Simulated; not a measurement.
## Charge state −2 of V_Sr in SrCl2 (Fm-3m)

Aim: the structure, spin and electronic states of V_Sr in SrCl2 (Fm-3m) with charge −2. The model is a cell of 54 host atoms with 1 Sr taken out.

Program: an electronic-structure code. Level of theory: plane-wave PAW DFT, PBEsol; relaxation and single points of a defect supercell at fixed charge in a uniform background. Results are calculated unless marked as measured.

### Step 1. The starting structure

The cell holds 53 atoms: 17 Sr and 36 Cl. Its edges and angles: a = 9.769 Å, b = 14.653 Å, c = 14.653 Å, α = 60.0°, β = 60.0°, γ = 60.0°. It derives from SrCl2 (space group Fm-3m). Nearest the centre at fractional (0.500, 0.333, 0.667): Cl8 at 2.99 Å, Cl5 at 2.99 Å, Cl42 at 2.99 Å, Cl32 at 2.99 Å, Cl18 at 2.99 Å, Cl14 at 2.99 Å, Cl36 at 2.99 Å, Cl44 at 2.99 Å. The cell carries charge −2.

Structure file:

```xyz
53
Lattice="0.0000 6.9077 6.9077 10.3615 0.0000 10.3615 10.3615 10.3615 0.0000" Properties=species:S:1:pos:R:3 pbc="T T T"
Sr    0.0000    0.0000    0.0000
Cl    5.1807    5.1807    5.1807
Cl    1.7269    1.7269    1.7269
Sr    3.4538    3.4538    0.0000
Cl    8.6346    8.6346    5.1807
Cl    5.1807    5.1807    1.7269
Sr    6.9077    6.9077    0.0000
Cl   12.0884   12.0884    5.1807
Cl    8.6346    8.6346    1.7269
Sr    3.4538    0.0000    3.4538
Cl    8.6346    5.1807    8.6346
Cl    5.1807    1.7269    5.1807
Sr    6.9077    3.4538    3.4538
Cl   12.0884    8.6346    8.6346
Cl    8.6346    5.1807    5.1807
Sr   10.3615    6.9077    3.4538
Cl   15.5422   12.0884    8.6346
Cl   12.0884    8.6346    5.1807
Sr    6.9077    0.0000    6.9077
Cl   12.0884    5.1807   12.0884
Cl    8.6346    1.7269    8.6346
Sr   10.3615    3.4538    6.9077
Cl   15.5422    8.6346   12.0884
Cl   12.0884    5.1807    8.6346
Sr   13.8153    6.9077    6.9077
Cl   18.9961   12.0884   12.0884
Cl   15.5422    8.6346    8.6346
Sr    0.0000    3.4538    3.4538
Cl    5.1807    8.6346    8.6346
Cl    1.7269    5.1807    5.1807
Sr    3.4538    6.9077    3.4538
Cl    8.6346   12.0884    8.6346
Cl    5.1807    8.6346    5.1807
Sr    6.9077   10.3615    3.4538
Cl   12.0884   15.5422    8.6346
Cl    8.6346   12.0884    5.1807
Sr    3.4538    3.4538    6.9077
Cl    8.6346    8.6346   12.0884
Cl    5.1807    5.1807    8.6346
Sr    6.9077    6.9077    6.9077
Cl   12.0884   12.0884   12.0884
Cl    8.6346    8.6346    8.6346
Cl   15.5422   15.5422   12.0884
Cl   12.0884   12.0884    8.6346
Sr    6.9077    3.4538   10.3615
Cl   12.0884    8.6346   15.5422
Cl    8.6346    5.1807   12.0884
Sr   10.3615    6.9077   10.3615
Cl   15.5422   12.0884   15.5422
Cl   12.0884    8.6346   12.0884
Sr   13.8153   10.3615   10.3615
Cl   18.9961   15.5422   15.5422
Cl   15.5422   12.0884   12.0884
```

Screening for the image-charge correction: ε∞ = 3.02, ε0 = 7.80, from a response run on this crystal (DFPT, PBEsol) at that run's own cell.

The cell's shortest repeat is 9.8 Å.

### Step 2. Relaxing the atoms, PBEsol

Random displacements of about 0.05 Å break the site symmetry at the start, so that the relaxation can reach a distorted minimum if there is one. Forces are taken at one point at (¼, ¼, ¼). The cell holds 2 electrons more than the neutral one, with a uniform background that keeps it neutral on the whole.

qm2.relax/input.yaml reads:

```yaml
crystal:
  lattice:
    - [0.0, 3.45382961, 3.45382961]
    - [3.45382961, 0.0, 3.45382961]
    - [3.45382961, 3.45382961, 0.0]
  atoms:
    - { symbol: Sr, position: [0.0, 0.0, 0.0] }
    - { symbol: Cl, position: [0.75, 0.75, 0.75] }
    - { symbol: Cl, position: [0.25, 0.25, 0.25] }
  supercell: [2, 3, 3]
  defects: [{ vacancy: 42 }]
total_charge: -2
basis:
  ecutwfc: 420
  xc_grid: 2
hamiltonian:
  xc: pbesol
kpoints:
  mp_grid: { grid: [1, 1, 1], shift: [0.25, 0.25, 0.25] }
scf:
  occupations: { method: fixed }
  max_iter: 100
output:
  forces: true
  charged_corrections: { epsilon: 3.02, static_epsilon: 7.8 }
relax:
  f_tol: 0.02
  max_steps: 80
  random_displacement: { amplitude: 0.05, seed: 9475 }
checkpoint:
  write: "../qm2.relax.run"
  compress: false
  write_wavefunctions: true
  write_every: 100000
```

Started as:

```
$ dft run input.yaml --threads 4 --pin off --max-ram 14131MiB --backend cpu --events-out ev --progress --plain --runs-dir out
```

Numbers of over 12 decimals in the logs are rounded to 6 here.

The log of the run:

```text
[... repeated set-up lines and file paths are left out, and long positions are rounded to six places ...]
Engine: dft, aarch64-unknown-linux-gnu
Pseudopotentials: kind: paw
Pseudopotential: Sr, paw, valence charge 10, recommended cutoff 420 eV (normal), Sr.paw
Pseudopotential: Cl, paw, valence charge 7, recommended cutoff 420 eV (normal), Cl.paw
Functional definition: PBEsol
  exchange = pbesol_x
  correlation = pbesol_c
Crystal: 53 atoms, lattice volume = 1483.219 Å³
Basis set: ecut = 420 eV, 29085 PW (Γ), exchange–correlation on 144×200×200 points (8 copies of the dense FFT grid, shifted against one another)
Bands: 265, of which v1, the nominal top of the filled ones, is band 212 counted from 1 (211 counted from 0)
Symmetry: 1 space group operations
k-points: 1
Non-local potential: Sr, projectors of the file, l = 0: 3, l = 1: 2, l = 2: 2
Non-local potential: Cl, projectors of the file, l = 0: 2, l = 1: 2, l = 2: 2
PAW form: soft (Blöchl's): semilocal exchange-correlation on the pseudo side does not see the compensation charge
PAW frozen core: Sr, regenerated for the run's functional, and the local potential with it (the file was generated under x = pbe(κ = 0.804, μ = 0.219515), c = pbe(β = 0.066725))
PAW frozen core: Cl, regenerated for the run's functional, and the local potential with it (the file was generated under x = pbe(κ = 0.804, μ = 0.219515), c = pbe(β = 0.066725))
PAW one-centre angular grid: Sr, 110 points (default); XC on 64 Gauss nodes
PAW one-centre angular grid: Cl, 110 points (default); XC on 64 Gauss nodes
Initial density: superposition of atomic densities (neutral atoms scaled as one to the charged cell's electrons: chi_scale 0, normalization atom), corrected by the library's trained network
Initial wavefunctions: pseudopotential atomic-orbital guess
Functional: x = pbesol(κ = 0.804, μ = 0.123457), c = pbesol(β = 0.046)
SCF iter   1: F=—  HF=-97675.317780 eV  |F-HF|=—  |Δ(HF+E_count)|=         —  Δρ=6.05e-3  dr2=7.54e-1  ethr=1.77e-3  ⟨swp⟩=7.0  Hψ=1151  notcnv=0  defer=50
preconditioner: auto → Resta (q_TF=auto, 2.214 Å⁻¹)  ε∞=2.9  [insulator: Δε(μ)=4.565 eV  Ē_g=13.984 eV  n_scr=280 (ndim 8)  ℏωp=19.0 eV  f_vac=0.096  ε∞_Penn≈2.9]
SCF iter   2: F=—  HF=-97675.096869 eV  |F-HF|=—  |Δ(HF+E_count)|=   2.21e-1  Δρ=2.33e-3  dr2=1.18e-1  ethr=1.78e-4  ⟨swp⟩=5.0  Hψ=398  notcnv=0  defer=51
SCF iter   3: F=—  HF=-97675.076973 eV  |F-HF|=—  |Δ(HF+E_count)|=   1.99e-2  Δρ=6.66e-4  dr2=7.43e-3  ethr=2.79e-5  ⟨swp⟩=3.0  Hψ=423  notcnv=0  defer=51
SCF iter   4: F=—  HF=-97675.083020 eV  |F-HF|=—  |Δ(HF+E_count)|=   6.05e-3  Δρ=1.55e-4  dr2=7.70e-4  ethr=1.75e-6  ⟨swp⟩=3.0  Hψ=376  notcnv=0  defer=51
SCF iter   5: F=—  HF=-97675.084578 eV  |F-HF|=—  |Δ(HF+E_count)|=   1.56e-3  Δρ=4.80e-5  dr2=7.05e-5  ethr=1.82e-7  ⟨swp⟩=3.0  Hψ=368  notcnv=0  defer=51
SCF iter   6: F=—  HF=-97675.084845 eV  |F-HF|=—  |Δ(HF+E_count)|=   2.68e-4  Δρ=1.95e-5  dr2=1.02e-5  ethr=2.36e-9  ⟨swp⟩=5.0  Hψ=998  notcnv=0
SCF iter   7: F=-97675.084858 eV  HF=-97675.084856 eV  |F-HF|=1.53e-6  |Δ(HF+E_count)|=   1.06e-5  Δρ=4.70e-6  dr2=3.79e-7  ethr=2.36e-9  ⟨swp⟩=5.0  Hψ=793  notcnv=0
SCF 1 converged in 7 iterations: F = -97675.084858 eV  dr2 = 3.79e-7
  greatest PAW one-centre occupation: 0.986 electrons in one spin orbital (limit 2), on the Sr atom at site 44 (counted from 0), in its partial waves of l = 0
relax step   1: F+E_penalty+E_count = -97675.08485759 eV  Δ(F+E_penalty+E_count) = +0.000e0 eV  max|allowed force component| = 7.990e-1 eV/Å  Δτ_max = 0.0000 Å  (7 SCF iters, dr2 threshold 1.00e-5 eV, accepted)
[... the SCF cycles and remarks between the steps are left out from here to the last step ...]
relax step   2: F+E_penalty+E_count = -97675.90355338 eV  Δ(F+E_penalty+E_count) = -8.187e-1 eV  max|allowed force component| = 5.430e-1 eV/Å  Δτ_max = 0.1948 Å  (7 SCF iters, dr2 threshold 3.99e-5 eV, accepted)
relax step   3: F+E_penalty+E_count = -97676.11986237 eV  Δ(F+E_penalty+E_count) = -2.163e-1 eV  max|allowed force component| = 3.393e-1 eV/Å  Δτ_max = 0.2000 Å  (7 SCF iters, dr2 threshold 1.84e-5 eV, accepted)
relax step   4: F+E_penalty+E_count = -97676.20852083 eV  Δ(F+E_penalty+E_count) = -8.866e-2 eV  max|allowed force component| = 3.456e-2 eV/Å  Δτ_max = 0.1497 Å  (5 SCF iters, dr2 threshold 4.50e-5 eV, accepted)
relax step   5: F+E_penalty+E_count = -97676.20852473 eV  Δ(F+E_penalty+E_count) = -3.900e-6 eV  max|allowed force component| = 3.480e-2 eV/Å  Δτ_max = 0.0000 Å  (4 SCF iters, accepted)
SCF iter   1: F=—  HF=-97676.210149 eV  |F-HF|=—  |Δ(HF+E_count)|=         —  Δρ=3.00e-4  dr2=2.21e-3  ethr=2.84e-6  ⟨swp⟩=6.0  Hψ=764  notcnv=0  defer=51
SCF iter   2: F=—  HF=-97676.209547 eV  |F-HF|=—  |Δ(HF+E_count)|=   6.02e-4  Δρ=1.29e-4  dr2=2.94e-4  ethr=5.21e-7  ⟨swp⟩=2.0  Hψ=470  notcnv=0  defer=51
SCF iter   3: F=—  HF=-97676.209490 eV  |F-HF|=—  |Δ(HF+E_count)|=   5.68e-5  Δρ=3.35e-5  dr2=1.20e-5  ethr=6.94e-8  ⟨swp⟩=3.0  Hψ=413  notcnv=0  defer=51
SCF iter   4: F=—  HF=-97676.209802 eV  |F-HF|=—  |Δ(HF+E_count)|=   3.12e-4  Δρ=4.98e-6  dr2=6.41e-7  ethr=2.83e-9  ⟨swp⟩=2.0  Hψ=393  notcnv=0  defer=49
SCF iter   5: F=-97676.209803 eV  HF=-97676.209803 eV  |F-HF|=1.54e-7  |Δ(HF+E_count)|=   5.11e-7  Δρ=1.69e-6  dr2=7.38e-8  ethr=2.36e-11  ⟨swp⟩=5.0  Hψ=1010  notcnv=0
SCF 6 converged in 5 iterations: F = -97676.209803 eV  dr2 = 7.38e-8
relax step   6: F+E_penalty+E_count = -97676.20980280 eV  Δ(F+E_penalty+E_count) = -1.278e-3 eV  max|allowed force component| = 3.554e-3 eV/Å  Δτ_max = 0.0089 Å  (5 SCF iters, accepted)
NSCF: frozen V_eff on 1 k-points
the band table was solved once a step of the walk had ended and its energy, with any forces and stress, was formed, with the checks that follow a solve (1411 applications of the Hamiltonian). They found nothing against the state; [...]
SCF converged after 5 iterations
Free energy (F): -97676.209803 eV
Harris-Foulkes:  -97676.209803 eV  (|F-HF|=1.54e-7)
Internal energy: -97676.209803 eV  (E = F + TS)
E sigma→0 (E₀):  -97676.209803 eV
Fermi energy:    3.170568 eV
--- Per-component energies (eV) ---
  E_band       = -2559.698664
  E_kinetic    = 10004.482740
  E_local      = -21266.078342  (includes V_loc(G=0)·N_el)
  E_nonlocal   = 4501.760511
  E_hartree    = 5988.720456
  E_xc         = -6769.816254
  E_vxc        = -7163.115222  (∫ρ·V_xc dr)
  E_paw        = -68064.205505  (= ΣΔE_a)
  E_vpaw       = -614.190528  (= ΣTr[D̂ρ^β])
  E_aug_tail   = 0.003357  (compensation charges beyond the density's cutoff)
  E_ewald      = -22076.184228
  E_core_change = 5.107462  (= ΣΔE_core)
  E_smearing   = -0.000000  (= −TS)
  E_closure    = -0.000000  (closes the sum)
  E_deformation_potential = -23.021512  (in the stress; not in F)
  Σ components = -97676.209803   (vs F -97676.209803, Δ=0.00e0)
--- Forces (eV/Å), atoms counted from 1 ---
  atom   1  Sr    -0.00072090     0.00004061     0.00038787
  atom   2  Cl    -0.00073813    -0.00003076    -0.00089972
  [... 2 atoms left out ...]
  atom   5  Cl    -0.00135485     0.00172180     0.00183186
  [... 2 atoms left out ...]
  atom   8  Cl    -0.00041396     0.00051112     0.00030400
  [... 5 atoms left out ...]
  atom  14  Cl    -0.00058325     0.00005582     0.00002371
  [... 3 atoms left out ...]
  atom  18  Cl     0.00218280     0.00125425     0.00168504
  [... 13 atoms left out ...]
  atom  32  Cl    -0.00151057    -0.00216320    -0.00204242
  [... 3 atoms left out ...]
  atom  36  Cl     0.00090923    -0.00022347    -0.00024386
  [... 5 atoms left out ...]
  atom  42  Cl     0.00100361    -0.00074577    -0.00036097
  [... 1 atom left out ...]
  atom  44  Cl     0.00045115    -0.00206496    -0.00222144
  [... 3 atoms left out ...]
  atom  48  Sr    -0.00007760     0.00109088    -0.00181725
  [... 2 atoms left out ...]
  atom  51  Sr     0.00001940     0.00054467     0.00040591
  [... 2 atoms left out ...]
  max |Σ_I F_I| component: 2.08e-5 eV/Å
--- Charged-cell corrections in eV (Makov–Payne, q = -2.000 e, ε = 7.800) ---
  F (periodic)     = -97676.209803  (uncorrected; the corrections below are reported, never added to it)
  E_corr1          = +0.907918  (monopole, q²α_M/2εL)
  F Makov-Payne    = -97675.301885  (F + E_corr1; no measured alignment; for a localised charge, not one spread in a band: unchecked)
  no potential alignment in this run, which stands beside a crystal: run the host's input off dft write-host-input, and read the two finished runs by dft place-levels (neither reads a slab, a wire or a sheet, whose cell leaves a vacuum)
--- Band table (eV) ---
  k-point 0: bands = ["-29.8231", "-29.8228", "-29.7788", "-29.7784", [... 257 left out ...] "10.3262", "10.4123", "10.4189", "10.4390"]
--- Relaxed structure (6 steps of the walk, 6 accepted, 0 SCFs on fresh bases) ---
  F+E_penalty+E_count = -97676.20980280 eV   max|allowed force component| = 3.554e-3 eV/Å
  atoms:
    - { symbol: Sr, position: [-0.000371, -0.001128, 0.001190] }
    - { symbol: Cl, position: [0.373607, 0.250278, 0.250614] }
    [... 2 atoms left out ...]
    - { symbol: Cl, position: [0.365613, 0.244486, 0.577326] }
    [... 2 atoms left out ...]
    - { symbol: Cl, position: [0.368042, 0.246483, 0.929661] }
    [... 5 atoms left out ...]
    - { symbol: Cl, position: [0.368030, 0.596879, 0.579290] }
    [... 3 atoms left out ...]
    - { symbol: Cl, position: [0.101567, 0.421501, 0.754317] }
    [... 13 atoms left out ...]
    - { symbol: Cl, position: [0.897820, 0.245680, 0.578522] }
    [... 3 atoms left out ...]
    - { symbol: Cl, position: [0.631319, 0.070328, 0.753544] }
    [... 5 atoms left out ...]
    - { symbol: Cl, position: [0.631310, 0.420714, 0.403181] }
    [... 1 atom left out ...]
    - { symbol: Cl, position: [0.633660, 0.422756, 0.755572] }
    [... 3 atoms left out ...]
    - { symbol: Sr, position: [0.499687, 0.662214, 0.337812] }
    [... 2 atoms left out ...]
    - { symbol: Sr, position: [0.499335, 0.663300, 0.666714] }
    [... 2 atoms left out ...]
```

It took 87 s on 4 threads of Arm Neoverse V2, shared host; peak memory 2.3 GiB; 5.6 min of CPU time.

Step by step:

| step | energy less that of the first step (eV) | largest force component (eV/Å) |
| --- | --- | --- |
| 1 | 0.0000 | 0.7990 |
| 2 | -0.8187 | 0.5430 |
| 3 | -1.0350 | 0.3393 |
| 4 | -1.1237 | 0.0346 |
| 5 | -1.1237 | 0.0348 |
| 6 | -1.1249 | 0.0036 |

The atoms that moved most (Å, from the sites as typed, ahead of the random displacement, the mean shift of all atoms taken out):

```csv
atom,dx,dy,dz,length
Cl44,0.120,0.122,0.122,0.211
Cl5,-0.120,-0.122,-0.122,0.210
Cl32,-0.095,0.113,0.112,0.185
Cl18,0.094,-0.112,-0.112,0.185
Cl36,-0.098,0.085,-0.092,0.159
Cl14,0.098,-0.085,0.092,0.159
Cl42,-0.098,-0.091,0.085,0.159
Cl8,0.098,0.091,-0.085,0.159
```

The largest force component ends at 0.0036 eV/Å, within the tolerance of 0.02 eV/Å. The energy fell by 1.12 eV, counted from the randomly displaced start.

Neighbours of the ideal centre at the end:

```
atom  distance (Å)
 Cl8         3.147
Cl36         3.147
Cl42         3.152
Cl14         3.153
Cl32         3.173
Cl18         3.178
Cl44         3.200
 Cl5         3.204
```

(Part 1 of 2 ends here.)

[Logs are printed without paths, hosts, clocks, repeated set-up lines and the standing remarks that a program may print on its own settings, such as how far it seeks lower states.]

[Hosts, paths, dates, database ids (printed as entryN), source tags and the programs' standing remarks are cut or masked in the printed files.]

[A defect's name tells the site on which it was built; relaxed atoms can leave that site.]

[For some hosts the program warned that the k-mesh of the response run may be too coarse for force constants and the static dielectric constant; such warnings are not shown here.]
